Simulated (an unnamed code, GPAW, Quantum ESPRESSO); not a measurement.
# Bands by layer and vacuum level of bilayer T-SnBr2, part 3 of 3

Wanted: the bands by layer, the work function or ionisation potential, and valence spectra of bilayer T-SnBr2. Spin–orbit coupling is left out of the bands unless a step names it.

unnamed code, Quantum ESPRESSO 7.5 and GPAW 26.7.0; DFT, LDA, plane-wave PAW, default files, scalar-relativistic (the session's first sound run).

So far. Step 3 (Relaxation): Moves this large partly reflect the lattice, which isn't this functional's own: the parent crystal stands at -2.1 GPa. Step 4 (Layer-resolved bands, DOS and potential): The largest force component on a free atom is 0.070 eV/Å. The relaxation held a dispersion term that this run leaves out, so the two needn't agree; the term doesn't enter the levels.

## 9. The same cell in GPAW

This step: DFT, LDA, PAW datasets of GPAW, plane waves, scalar-relativistic (GPAW 26.7.0).

GPAW, with its own PAW datasets and plane waves, is a further check on the main run's cell.

The input, run.py:

```python
import json
import numpy as np
from ase import Atoms
from ase.parallel import paropen
from gpaw import GPAW, PW, FermiDirac, Mixer, MixerDif, setup_paths

atoms = Atoms(['Br', 'Sn', 'Br', 'Br', 'Sn', 'Br'],
              cell=[[4.32981, 0.0, 0.0], [-2.164905, 3.749725, 0.0], [0.0, 0.0, 24.905507]],
              scaled_positions=[[0.333333, 0.666667, 0.675628], [0.0, 0.0, 0.612621], [0.666667, 0.333333, 0.549715], [0.333333, 0.666667, 0.450285], [-0.0, -0.0, 0.387379], [0.666667, 0.333333, 0.324372]],
              pbc=(True, True, True))
params = dict(mode=PW(420),
              xc='LDA',
              kpts={'size': (6, 6, 1), 'gamma': True},
              occupations=FermiDirac(0.02),
              nbands=-12,
              maxiter=200,
              txt='gs.txt',
              mixer=Mixer(0.05, 8, 80))
atoms.calc = calc = GPAW(**params)
atoms.get_potential_energy()
ef = calc.get_fermi_level()
nk, ns = len(calc.get_ibz_k_points()), calc.get_number_of_spins()
out = dict(free=atoms.get_potential_energy(force_consistent=True), ef=ef, nel=calc.get_number_of_electrons(), cell=atoms.cell[:], frac=atoms.get_scaled_positions(wrap=False),
           eig=[[calc.get_eigenvalues(k, s) for k in range(nk)] for s in range(ns)], forces=atoms.get_forces(apply_constraint=False))
out['v'] = calc.get_electrostatic_potential().mean(axis=(0, 1))
out['site_potential'] = calc.get_atomic_electrostatic_potentials()
dos = calc.dos(shift_fermi_level=False)
e = ef + np.arange(-30, 12, 0.05)
out['e'], out['dos'] = e - ef, dos.raw_dos(e, width=0.12)
kpts = [[0.333333, 0.333333, 0.0], [0.316667, 0.316667, 0.0], [0.3, 0.3, 0.0], [0.283333, 0.283333, 0.0], ..., [0.35, 0.3, 0.0]]  # list cut here
bands = calc.fixed_density(kpts=kpts, symmetry='off', txt='bands.txt', convergence={'bands': -3})
out['band_e'] = [[bands.get_eigenvalues(k, s) for k in range(len(kpts))] for s in range(ns)]
bands.write('bands.gpw', mode='all')
with paropen('out.json', 'w') as f:
    json.dump(out, f, default=lambda a: a.tolist())
```

Launch:

```sh
> OMP_NUM_THREADS=1 mpirun -n 4 gpaw python run.py > run.log
```

Numbers from this step:

| Quantity | Value |
| --- | --- |
| free energy | -21.80 eV |
| Fermi energy | -1.143 eV |
| gap on the k-mesh | 1.446 eV |
| ionisation potential, upper face | 6.186 eV |
| upper vacuum level less the lowest empty level (Kohn–Sham affinity) | 4.740 eV |
| ionisation potential, lower face | 6.186 eV |

A(k,E), total over k along the path and E. Zero: valence-band maximum.

Ten even steps from '0' (0.2 eV⁻¹) to '9' (7.9 eV⁻¹), each cell a mean:
```
001222333221112233211111110110
000000000011211000011111111000
000000000000000000000122211100
543332210000000000134443444445
444443333221111234432111112344
001123333344444432111111122100
000000123110001122222222110000
000000000222122210000000000000
000000000001110000000000000000
000000000000000000000000000000
111111000000000000000000000111
111222222221112222222222222211
110011111122222111111111110011
333333334456665444444433333333
333334556789998765444444433333
222333445432123455544444333322
544444332100000112223333334445
333322100000000000112222222333
000000000000000000000001100000
000000000000000000000000000000
000000000011111000000000000000
111112222211111222222111111111
```
Columns: k along the path (Å⁻¹) from 0 to 2.29; rows upwards: E (eV) from -6.76 to 6.27.

Peaks of A(k,E) at the labelled points: for each region the eleven nearest the zero at most, each over 6 % of that point's highest, and the highest may be left out; weight and spread sum the levels within three half widths or 0.3 eV, so near peaks share levels. Peaks of the spectral function, the first 40 of 77 rows:

```csv
point,weight on,E (eV),A (1/eV),weight near the peak,rms spread of levels (eV)
K,total,-4.1,4.024,5,0.244
K,total,-3.62,5.585,6,0.336
K,total,-3.18,2.758,4,0.206
K,total,-2.32,3.72,2,0
K,total,-1.66,3.624,2,0
K,total,-0.52,1.995,2,0.258
K,total,-0.02,1.927,2,0.258
K,total,3.64,4.093,5,0.235
K,total,4.1,6.018,6,0.258
K,top,-4.08,1.026,1.472,0.231
K,top,-3.62,1.814,1.762,0.316
K,top,-2.34,1.262,0.699,0
K,top,-1.66,0.948,0.503,0
K,top,-0.52,0.652,0.637,0.258
K,top,-0.02,0.59,0.637,0.258
K,top,3.64,1.501,1.782,0.239
K,top,4.1,2.036,2.077,0.26
K,middle,-4.1,1.971,2.055,0.251
K,middle,-3.62,1.958,2.477,0.357
K,middle,-3.18,1.087,1.413,0.216
K,middle,-2.32,1.197,0.603,0
K,middle,-1.66,1.727,0.994,0
K,middle,-0.52,0.69,0.725,0.257
K,middle,-0.02,0.747,0.725,0.257
K,middle,3.64,1.091,1.435,0.224
K,middle,4.1,1.946,1.846,0.248
Γ,total,-6.26,2.836,2,0.075
Γ,total,-2.12,10.14,10,0.224
Γ,total,-1.32,2.737,2,0.22
Γ,total,-0.5,1.99,1,0
Γ,total,1.6,2.553,2,0.117
Γ,total,3.14,4.912,4,0.114
Γ,total,5.66,3.256,2,0.032
Γ,top,-6.26,1.087,0.77,0.075
Γ,top,-2.12,3.338,2.792,0.199
Γ,top,-1.3,0.997,0.794,0.22
Γ,top,-0.5,0.553,0.265,0
Γ,top,1.52,0.777,0.6,0.117
Γ,top,3.18,1.914,1.566,0.114
Γ,top,5.66,1.227,0.769,0.031
```

From the valence-band maximum. Planar mean, electrostatic potential against z:

```csv
z (Å),"planar mean, electrostatic potential (eV)"
0.0,6.19
0.5,6.19
1.0,6.19
1.5,6.19
2.0,6.19
2.5,6.19
3.0,6.19
3.5,6.19
4.0,6.19
4.5,6.19
5.0,6.18
5.5,6.18
6.0,6.14
6.5,5.94
7.0,4.99
7.5,0.801
8.0,-7.32
8.5,-3.83
9.0,-2.57
9.5,-9.10
10.0,-6.43
10.5,-1.79
11.0,-6.62
11.5,-4.44
12.0,3.04
12.5,4.72
13.0,2.12
13.5,-6.04
14.0,-5.38
14.5,-1.94
15.0,-7.82
15.5,-8.01
16.0,-1.94
16.5,-5.09
17.0,-6.22
17.5,2.06
18.0,5.30
18.5,6.01
19.0,6.15
19.5,6.18
20.0,6.18
20.5,6.19
21.0,6.19
21.5,6.19
22.0,6.19
22.5,6.19
23.0,6.19
23.5,6.19
24.0,6.19
24.5,6.19
```

The DOS has structure finer than the step of the table below, so its rows give means over 1 eV, whole bins alone (the curve runs from -22.2 to 6.19 eV). Peaks (eV: height): -20.8: 92.3, -14.3: 17.6, -1.8: 11.3.

Table of DOS by E, zero at the valence-band maximum; means over each step:

```csv
E (eV),DOS (states/eV/cell)
-21,20.0
-20,0.0128
-19,0
-18,0
-17,0
-16,0
-15,2.26
-14,5.74
-13,0
-12,0
-11,0
-10,0
-9,0
-8,0
-7,3.16
-6,0.840
-5,0.0577
-4,4.27
-3,6.64
-2,8.76
-1,1.99
0,2.29
1,0.0413
2,1.10
3,4.46
4,5.99
5,0.711
```

Levels are drawn here with a half width of 0.2 eV, so heights of A(k,E) don't compare between steps with other widths.

## 10. Cross-check between programs

Each program ran the same cell and functional with its own potentials and basis. Levels are from each run's zero of energy.

```csv
quantity,unnamed code,QE,GPAW
"ionisation potential, upper face (eV)",6.19,6.19,6.19
level at K (eV),-2.33,-2.33,-2.33
level at K (eV),-1.65,-1.65,-1.65
level at K (eV),-0.52,-0.52,-0.52
level at K (eV),0.00,0.00,0.00
level at Γ (eV),-1.27,-1.27,-1.27
level at Γ (eV),-0.49,-0.49,-0.49
level at Γ (eV),1.45,1.45,1.45
level at Γ (eV),1.69,1.68,1.68
level at M (eV),-1.93,-1.93,-1.94
level at M (eV),-1.81,-1.81,-1.82
level at M (eV),-0.70,-0.70,-0.70
level at M (eV),-0.60,-0.60,-0.60
```

## 11. Another try

In this try the input is made faulty on purpose, to show what that does.

This step: DFT, LDA, plane-wave PAW, default files, scalar-relativistic; changed: hamiltonian.hubbard = {"sites": [{"species": "Br", "l": "p", "u_eff": -5.0}]}, scf.max_iter = 75 (unnamed code).

The input, input.yaml:

```yaml
crystal:
  lattice:
    - [4.3298098378, 0.0, 0.0]
    - [-2.1649049189, 3.7497253131, 0.0]
    - [0.0, 0.0, 24.9055074935]
  atoms:
    - { symbol: Br, position: [0.3333333333, 0.6666666667, 0.675628366] }
    - { symbol: Sn, position: [0.0, 0.0, 0.6126205708] }
    - { symbol: Br, position: [0.6666666667, 0.3333333333, 0.5497150145] }
    - { symbol: Br, position: [0.3333333333, 0.6666666667, 0.4502849855] }
    - { symbol: Sn, position: [0.0, 0.0, 0.3873794292] }
    - { symbol: Br, position: [0.6666666667, 0.3333333333, 0.324371634] }
kpoints:
  mp_grid: { grid: [6, 6, 1] }
scf:
  occupations: { method: fermi_dirac, width: 0.02 }
  n_extra_bands: 12
  max_iter: 75
hamiltonian:
  xc: lda
  pseudopotentials: { kind: paw }
  hubbard: { sites: [{ species: Br, l: p, u_eff: -5.0 }] }
output:
  forces: true
  write_potential: true
  volumetric_format: []
  dos:
    projected: true
    de: 0.05
    e_range: [-30, 12]
    method: { smearing: { sigma: 0.12, scheme: gaussian } }
```

Launch:

```sh
> dft run input.yaml --threads 4 --pin off --max-ram 12288MiB --backend cpu --events-out ev --progress --plain --runs-dir out
```

It took 3.4 s on 4 threads; peak memory 1 GiB.

Residual by cycle:

cycle, log10 residual and a bar from the least value:
```
        1       -0.5 ##############################
        2       -1.1 ###########################
        3       -1.3 ###########################
        4       -1.9 ########################
        5       -3.1 ###################
        6       -4.3 ##############
        7       -5.6 ########
        8       -6.8 ###
        9       -7.6
```

The run finished. A setting was moved off its sound value on purpose, so it serves as a test and not as the result.

The fault put into the input: an enormous or negative U (hamiltonian.hubbard).

The two runs compared:

```csv
quantity,this run,sound run,difference
Fermi energy (eV),0.39139,-0.50985,0.901
gap on the k-mesh (eV),0.57423,1.4506,-0.876
"ionisation potential, upper face (eV)",4.6325,6.1862,-1.55
upper vacuum level less the lowest empty level (Kohn–Sham affinity) (eV),4.0582,4.7357,-0.677
"ionisation potential, lower face (eV)",4.6325,6.1862,-1.55
```

One result that differs is the gap on the k-mesh, 0.574 eV against 1.45 eV.

## 12. What came out

```
ionisation potential          : 6.19 eV
electron affinity (Kohn–Sham) : 4.74 eV
```

The valence top of bilayer T-SnBr2 lies 6.19 eV below the vacuum and the lowest empty level 4.74 eV. The gap on the path is indirect, from K to Γ. At 21.2 eV the valence spectrum has its highest listed peaks within 10.8 eV at 0.5 eV (Br 4p) and 2.2 eV (Br 4p). At 1486.7 eV the valence spectrum has its highest listed peaks within 13 eV at 0.5 eV (Br 4p), 2.1 eV (Br 4p) and 6.7 eV (Sn 5s), and the deeper Sn 4d line at 20.8 eV is higher still (without the spin–orbit splitting that a measurement shows). The shell named is the one with most of the intensity, cross sections included, not always the one with most states there. In the main run, from 1486.7 eV towards hard X-rays the Br 4s share grows by 21 points, as its cross section falls more slowly with photon energy than those of the shells it gains on. The plane-wave programs agree on the ionisation potential, upper face to 0.01 eV. Over the 12 levels in this table, those of QE differ from the unnamed code's by 0.001 eV on average and 0.003 eV at most, matching each to the nearest level within 0.3 eV. Over the 12 levels in this table, those of GPAW differ from the unnamed code's by 0.003 eV on average and 0.005 eV at most, matching each to the nearest level within 0.3 eV. The structure comes from a computed Materials Project entry, not from a measurement. The in-plane lattice is the parent's, not this functional's own, and band edges are sensitive to such strain. Semilocal functionals put filled localised shells such as Sn 4d too near the top of the filled states. Spin–orbit coupling is left out, which matters for the heavy atoms here. The affinity uses the Kohn–Sham gap, which is too small, so the true affinity is lower and the true ionisation potential usually higher.

[Logs are printed without paths, hosts, clocks, repeated set-up lines and the standing remarks that a program may print on its own settings, such as how far it seeks lower states.]

[Hosts, paths, dates, database ids (printed as entryN), source tags and the programs' standing remarks are cut or masked in the printed files.]

[Maps of the electrostatic potential energy from the unnamed code leave out the sawtooth potential of an applied field or a dipole correction, so their vacuum need not be flat; work functions include it.]
